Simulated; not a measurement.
# The vacancy V_As in Li3As (P6_3/mmc) at charge +1, part 2 of 2

How does the lattice of Li3As (P6_3/mmc) respond to V_As at charge +1, and which states lie at the filling edge? The model is a cell of 72 host atoms with 1 As taken out.

Plane-wave PAW DFT, PBEsol; relaxation and single points of a defect supercell at fixed charge in a uniform background.

So far: The starting structure; Geometry, PBEsol.

## Step 3: Single point

Level of this step: plane-wave PAW DFT, PBEsol; single point of a charged defect supercell on the structure relaxed with PBEsol.

This run also reports how far each state near the gap is spread.

Input file qp1.point/input.yaml:

```yaml
crystal:
  checkpoint: "../qp1.relax.run"
  host: checkpoint
total_charge: 1
basis:
  ecutwfc: 420
  xc_grid: 2
hamiltonian:
  xc: pbesol
kpoints:
  mp_grid: { grid: [1, 1, 1], shift: [0.25, 0.25, 0.25] }
scf:
  occupations: { method: fixed }
  max_iter: 60
output:
  forces: true
  eigenvalues: true
  charged_corrections:
    epsilon: [7.53, 7.53, 7.64]
    static_epsilon: [12.05, 12.05, 12.19]
    defect_position: [0.555556, 0.444444, 0.75]
  eigenstates: { localisation: true }
  populations: true
  band_densities: [{ bands: [v1, v1] }, { bands: [c1, c1] }]
  write_density: true
  write_potential: true
  volumetric_format: npy
  elf: true
checkpoint:
  read: "../qp1.relax.run"
  write: "../qp1.point.run"
  compress: false
  write_wavefunctions: false
  write_every: 100000
```

Run with:

```console
dft run input.yaml --threads 4 --pin off --max-ram 6594MiB --backend cpu --events-out ev --progress --plain --runs-dir out
```

Numbers of over 12 decimals in the logs are rounded to 6 here.

Log:

```text
[...]
crystal.checkpoint: the structure is that of <dir>, a `relax` run, at its step 4: its result, under pbesol at a charge of 1 e; 71 atoms read, 0 with a starting moment; crystal.structure_sha256 for this input is
[...]
Crystal: 71 atoms, lattice volume = 1128.987 Å³
Basis set: ecut = 420 eV, 22093 PW (Γ), exchange–correlation on 180×180×108 points (8 copies of the dense FFT grid, shifted against one another)
Bands: 279, of which v1, the nominal top of the filled ones, is band 208 counted from 1 (207 counted from 0)
Symmetry: 1 space group operations
[...]
k-points: 1
[...]
Stability of the state it starts from, as read at its close in the unpolarized treatment: not read negative (Ritz values of 1 − χ₀K, real part plus size of imaginary part, from 1.2 to 1.9, by its mixing steps under no symmetry)
[...]
SCF iter   1: F=—  HF=-92836.731496 eV  |F-HF|=—  |Δ(HF+E_count)|=         —  Δρ=1.77e-6  dr2=3.13e-8  ethr=2.38e-11  ⟨swp⟩=3.0  Hψ=669  notcnv=0
[...]
SCF iter   2: F=-92836.731496 eV  HF=-92836.731496 eV  |F-HF|=4.77e-9  |Δ(HF+E_count)|=   6.59e-9  Δρ=1.06e-6  dr2=1.25e-8  ethr=7.52e-12  ⟨swp⟩=6.0  Hψ=1074  notcnv=0
SCF 1 converged in 2 iterations: F = -92836.731496 eV  dr2 = 1.25e-8
[...]
SCF converged after 2 iterations
Free energy (F): -92836.731496 eV
[...]
Internal energy: -92836.731496 eV  (E = F + TS)
E sigma→0 (E₀):  -92836.731496 eV
Fermi energy:    4.287324 eV
[...]
--- Forces (eV/Å), atoms counted from 1 ---
  atom   1  Li     0.00120791    -0.00011686    -0.00163953
  atom   2  Li     0.00186218    -0.00109601    -0.00028264
  [... 24 atoms left out ...]
  atom  27  Li    -0.00214894     0.00275223    -0.00158910
  [... 2 atoms left out ...]
  atom  30  Li     0.00140022    -0.00075565     0.00172575
  [... 3 atoms left out ...]
  atom  34  Li     0.00115681     0.00143670     0.00042611
  atom  35  Li     0.00089938    -0.00093580     0.00114007
  atom  36  Li    -0.00240624     0.00021327     0.00450224
  atom  37  Li    -0.00161379    -0.00169798    -0.00112648
  atom  38  Li     0.00130871    -0.00002508    -0.00271024
  [... 18 atoms left out ...]
  atom  57  Li     0.00023892     0.00095378     0.00014732
  [... 3 atoms left out ...]
  atom  61  Li    -0.00015119    -0.00001734    -0.00137334
  [... 3 atoms left out ...]
  atom  65  Li    -0.00206066    -0.00140643    -0.00134771
  [... 6 atoms left out ...]
  max |Σ_I F_I| component: 9.64e-6 eV/Å
[...]
F Makov-Payne    = n/a  (the rows are of the electrons' constant alone; dft place-levels tells what screens the charge)
[...]
--- Band table (eV) ---
[...]
--- Löwdin populations: 71 sites ---
  site symbol       q [e]
     0     Li      2.4082
     1     Li      2.3969
  [... 24 atoms left out ...]
    26     Li      2.4336
  [... 2 atoms left out ...]
    29     Li      2.4347
  [... 3 atoms left out ...]
    33     Li      2.5219
    34     Li      2.4409
    35     Li      2.4961
    36     Li      2.4955
    37     Li      2.4399
  [... 18 atoms left out ...]
    56     Li      2.5418
  [... 3 atoms left out ...]
    60     Li      2.4342
  [... 3 atoms left out ...]
    64     Li      2.5221
  [... 6 atoms left out ...]
  spilling = 0.010629 (of n_electrons = 416.000000)
--- Band densities, each state counted as filled ---
  window                                       electrons  max residual (eV)  cut levels
  bands: [v1, v1]                               2.000000            7.8e-10           0
  bands: [c1, c1]                               2.000000             3.4e-5           0
```

Elapsed: 16 s, on 4 threads of Arm Neoverse V2, shared host; peak memory 1.8 GiB.

From eigenstates.tsv, first k-point; energies on the run's zero. The participation number counts the atoms that a state is spread over, of 71; bands count from 0.

```csv
spin,band,energy (eV),occupation,participation,largest share on,share
both,202,3.292,2.00,39.9,As55,0.06
both,203,3.443,2.00,33.1,As15,0.07
both,204,3.519,2.00,30.7,As23,0.08
both,205,3.596,2.00,37.0,As24,0.05
both,206,3.799,2.00,33.6,As54,0.07
both,207,4.287,2.00,18.2,Li57,0.10
both,208,5.314,0.00,38.3,Li37,0.06
both,209,5.622,0.00,51.2,Li30,0.04
both,210,5.694,0.00,47.0,Li40,0.05
both,211,5.899,0.00,41.2,Li2,0.06
both,212,6.031,0.00,54.2,Li65,0.04
```

Under PBEsol at one point at (¼, ¼, ¼), the highest filled state is spread over 18 of 71 atoms, and the lowest empty one, 1.03 eV above it, is spread over 38 of 71 atoms.

Valence electrons by atom (Löwdin), nearest atoms first, with the excess over far atoms of the same element, which can also hold differences between inequivalent host sites (the log counts sites from 0):

```csv
atom,distance from the centre (Å),electrons,excess
Li57,2.37,2.542,0.135
Li34,2.37,2.522,0.115
Li65,2.37,2.522,0.115
Li36,2.57,2.496,0.089
Li37,2.57,2.495,0.089
Li35,3.03,2.441,0.034
Li61,3.03,2.434,0.027
Li27,3.04,2.434,0.027
```

Smooth density of the highest filled band in the ab plane at fractional z = 0.750, through the centre, with atoms of Li and As within 0.45 Å of it.

Ten even steps from '0' (-0.12 × 1e-2 Å⁻³) to '9' (3.92 × 1e-2 Å⁻³), each cell a mean:
```
0000111000000000001111000000000000000
0000000000000000000011110000000000011
1100000000000000000112210000000001232
2100000000000000001233210000000002454
1000000000000000001110000000000000232
0000000000000000000000111111122100010
0000000000000000001111111111124321000
0000000000000000011110001310012210000
0000000000000000000011111100000000000
0000000000000000001234554321100000000
0000000000001000124578887543100000000
1100011100111001357899987653100010011
1101122100110013578999998642101100122
1111232000110125789999987521012100222
0011121001100136889999874200112101111
0000000001112135678887532211111000000
0000000011122023456553202211100000000
0000000011110011233211001110000000000
0000000012210000111001111100000000000
0000000013431000000012210000000000000
0000000000221000001100000000000000000
0000122100000000000001100000000000000
0011345310000000001222110000000000000
0011233210000000001221100000000000000
```
Columns run along a (13.0 Å), rows up along b (13.0 Å). Atoms in or near the plane, at fractional coordinates: Li at (0.00, 0.00), As at (0.22, 0.11), Li at (0.00, 0.33), As at (0.22, 0.44), Li at (0.00, 0.67), As at (0.22, 0.78), Li at (0.33, 0.00), As at (0.55, 0.11), Li at (0.34, 0.34), Li at (0.33, 0.67), As at (0.56, 0.77), Li at (0.67, 0.00), As at (0.89, 0.11), Li at (0.66, 0.34) and more.

Smooth density of the lowest empty band in the ab plane at fractional z = 0.750, through the centre, with atoms of Li and As within 0.45 Å of it.

Ten even steps from '0' (-0.48 × 1e-3 Å⁻³) to '9' (2.71 × 1e-3 Å⁻³), each cell a mean:
```
1111112211112111222222221112222111111
1111111112222211122222221111111111111
1111112223333221122233321111111121111
2111122345664321112355421111222222233
2111233333553211124642211222223232475
2112244332322111236402322222222321884
1122356532211111246554322222212479742
3122345432112112234432223212223554321
2122232221111112222222214222233332211
2111211111112222211112222333333222222
2221111122333222111222223333333223332
3222222356653221112222222222223445543
2222235622553211222222222222224532343
2222355213432222222222222211234322222
2222332222222122222222111111223221112
2111111122223423332222113111222221111
2111111222212233332221111111122221122
2211112222222233332221111111111112233
3211122222122233332222222211111123454
3211122322233333333443322221111125675
2111222332674322234523222211122221353
1111122206963222245312111112245411222
1111124688532112245432111123467632221
1111123443212112233332221123345422111
```
Columns run along a (13.0 Å), rows up along b (13.0 Å). Atoms in or near the plane, at fractional coordinates: Li at (0.00, 0.00), As at (0.22, 0.11), Li at (0.00, 0.33), As at (0.22, 0.44), Li at (0.00, 0.67), As at (0.22, 0.78), Li at (0.33, 0.00), As at (0.55, 0.11), Li at (0.34, 0.34), Li at (0.33, 0.67), As at (0.56, 0.77), Li at (0.67, 0.00), As at (0.89, 0.11), Li at (0.66, 0.34) and more.

ELF in the ab plane at fractional z = 0.750, through the centre, with atoms of Li and As within 0.45 Å of it. It is the smooth field of the valence electrons, not physical close to the nuclei.

Ten even steps from '0' (0.47 × 1e-1) to '9' (9.70 × 1e-1), each cell a mean:
```
6103566530177202556541047402466652027
1111122221011222222222111122222222111
6421013566666531012466666642002456777
7531257766677641146766677752136776667
7423676422567532477532467632367632367
4113775113675202676212576312676311467
1203776557631202776446751001676546762
9703777775149812777776316821677777415
5103566530166103566652079602666653016
1222222221111222233430011013332222211
6521013567777532123454333432112467777
7531257766667653246889988642246776667
7422576522467643478999998533577632367
4114775213676311379999973102676312467
1103776556741320179998412311676556752
9603777776228950278873059921677776416
5103566531036301355530056202456542027
1222222222211233223343112222222222111
6531013567777652124677777642002466777
7631257766677742247766667742136776667
7422576422467632577521467632367632257
4114775213676213675212576311576412467
1103776556631102776556741200576556762
9603777775138812677776228930577777415
```
Columns run along a (13.0 Å), rows up along b (13.0 Å). Atoms in or near the plane, at fractional coordinates: Li at (0.00, 0.00), As at (0.22, 0.11), Li at (0.00, 0.33), As at (0.22, 0.44), Li at (0.00, 0.67), As at (0.22, 0.78), Li at (0.33, 0.00), As at (0.55, 0.11), Li at (0.34, 0.34), Li at (0.33, 0.67), As at (0.56, 0.77), Li at (0.67, 0.00), As at (0.89, 0.11), Li at (0.66, 0.34) and more.

From the caveats of place-levels on the PBEsol run of this state at one point at (¼, ¼, ¼), each cut to its opening words:

- charge +1: how wide its charge is, is not read beside other atoms or cores, and a band state would take no correction

## Step 4: Outcome

```yaml
charge: +1
total_moment: none, the run has no spin polarisation
energy_gained_in_the_first_finished_relaxation_of_this_state_as_set_up: 0.64 eV, from the randomly displaced start
largest_displacement_from_the_ideal_sites: 0.26 Å
atoms_nearest_to_the_centre: Li 2.37, Li 2.37, Li 2.37, Li 2.57, Li 2.57, Li 3.03, Li 3.03, Li 3.04, Li 3.04, Li 3.05, Li 3.06 Å
correction_by_place_levels_image_charge_and_alignment_pbesol: -0.09 eV
highest_filled_state_at_the_first_k_point: spread over 18 of 71 atoms
lowest_empty_state_at_the_first_k_point: 1.03 eV above it, spread over 38 of 71 atoms
```

At charge +1 the cell relaxes by 0.64 eV from its start (a figure that depends in part on that start) in its first finished relaxation; after the last one (PBEsol) atoms stand up to 0.26 Å from the ideal sites; at the first k-point the highest filled state is spread over 18 of 71 atoms and the lowest empty one lies 1.03 eV above it. place-levels (PBEsol) holds charge +1 at 0 μB, and puts (+2/+1) at -0.24 eV (with band filling) (no change of the lowest state) and (+1/0) at 0.61 eV (with band filling) above the valence top, with a gap of 0.55 eV. The energy fell by 0.639 eV from the randomly displaced start; against the sites as typed, Li58 ends farthest off, by 0.26 Å. Keep in mind: one k-point off the zone centre stands for the whole zone; the images are only 7.7 Å apart; PBEsol makes the gap too small and tends to spread out bound carriers.

[Logs are printed without paths, hosts, clocks, repeated set-up lines and the standing remarks that a program may print on its own settings, such as how far it seeks lower states.]

[Hosts, paths, dates, database ids (printed as entryN), source tags and the programs' standing remarks are cut or masked in the printed files.]

[A defect's name tells the site on which it was built; relaxed atoms can leave that site.]

[For some hosts the program warned that the k-mesh of the response run may be too coarse for force constants and the static dielectric constant; such warnings are not shown here.]
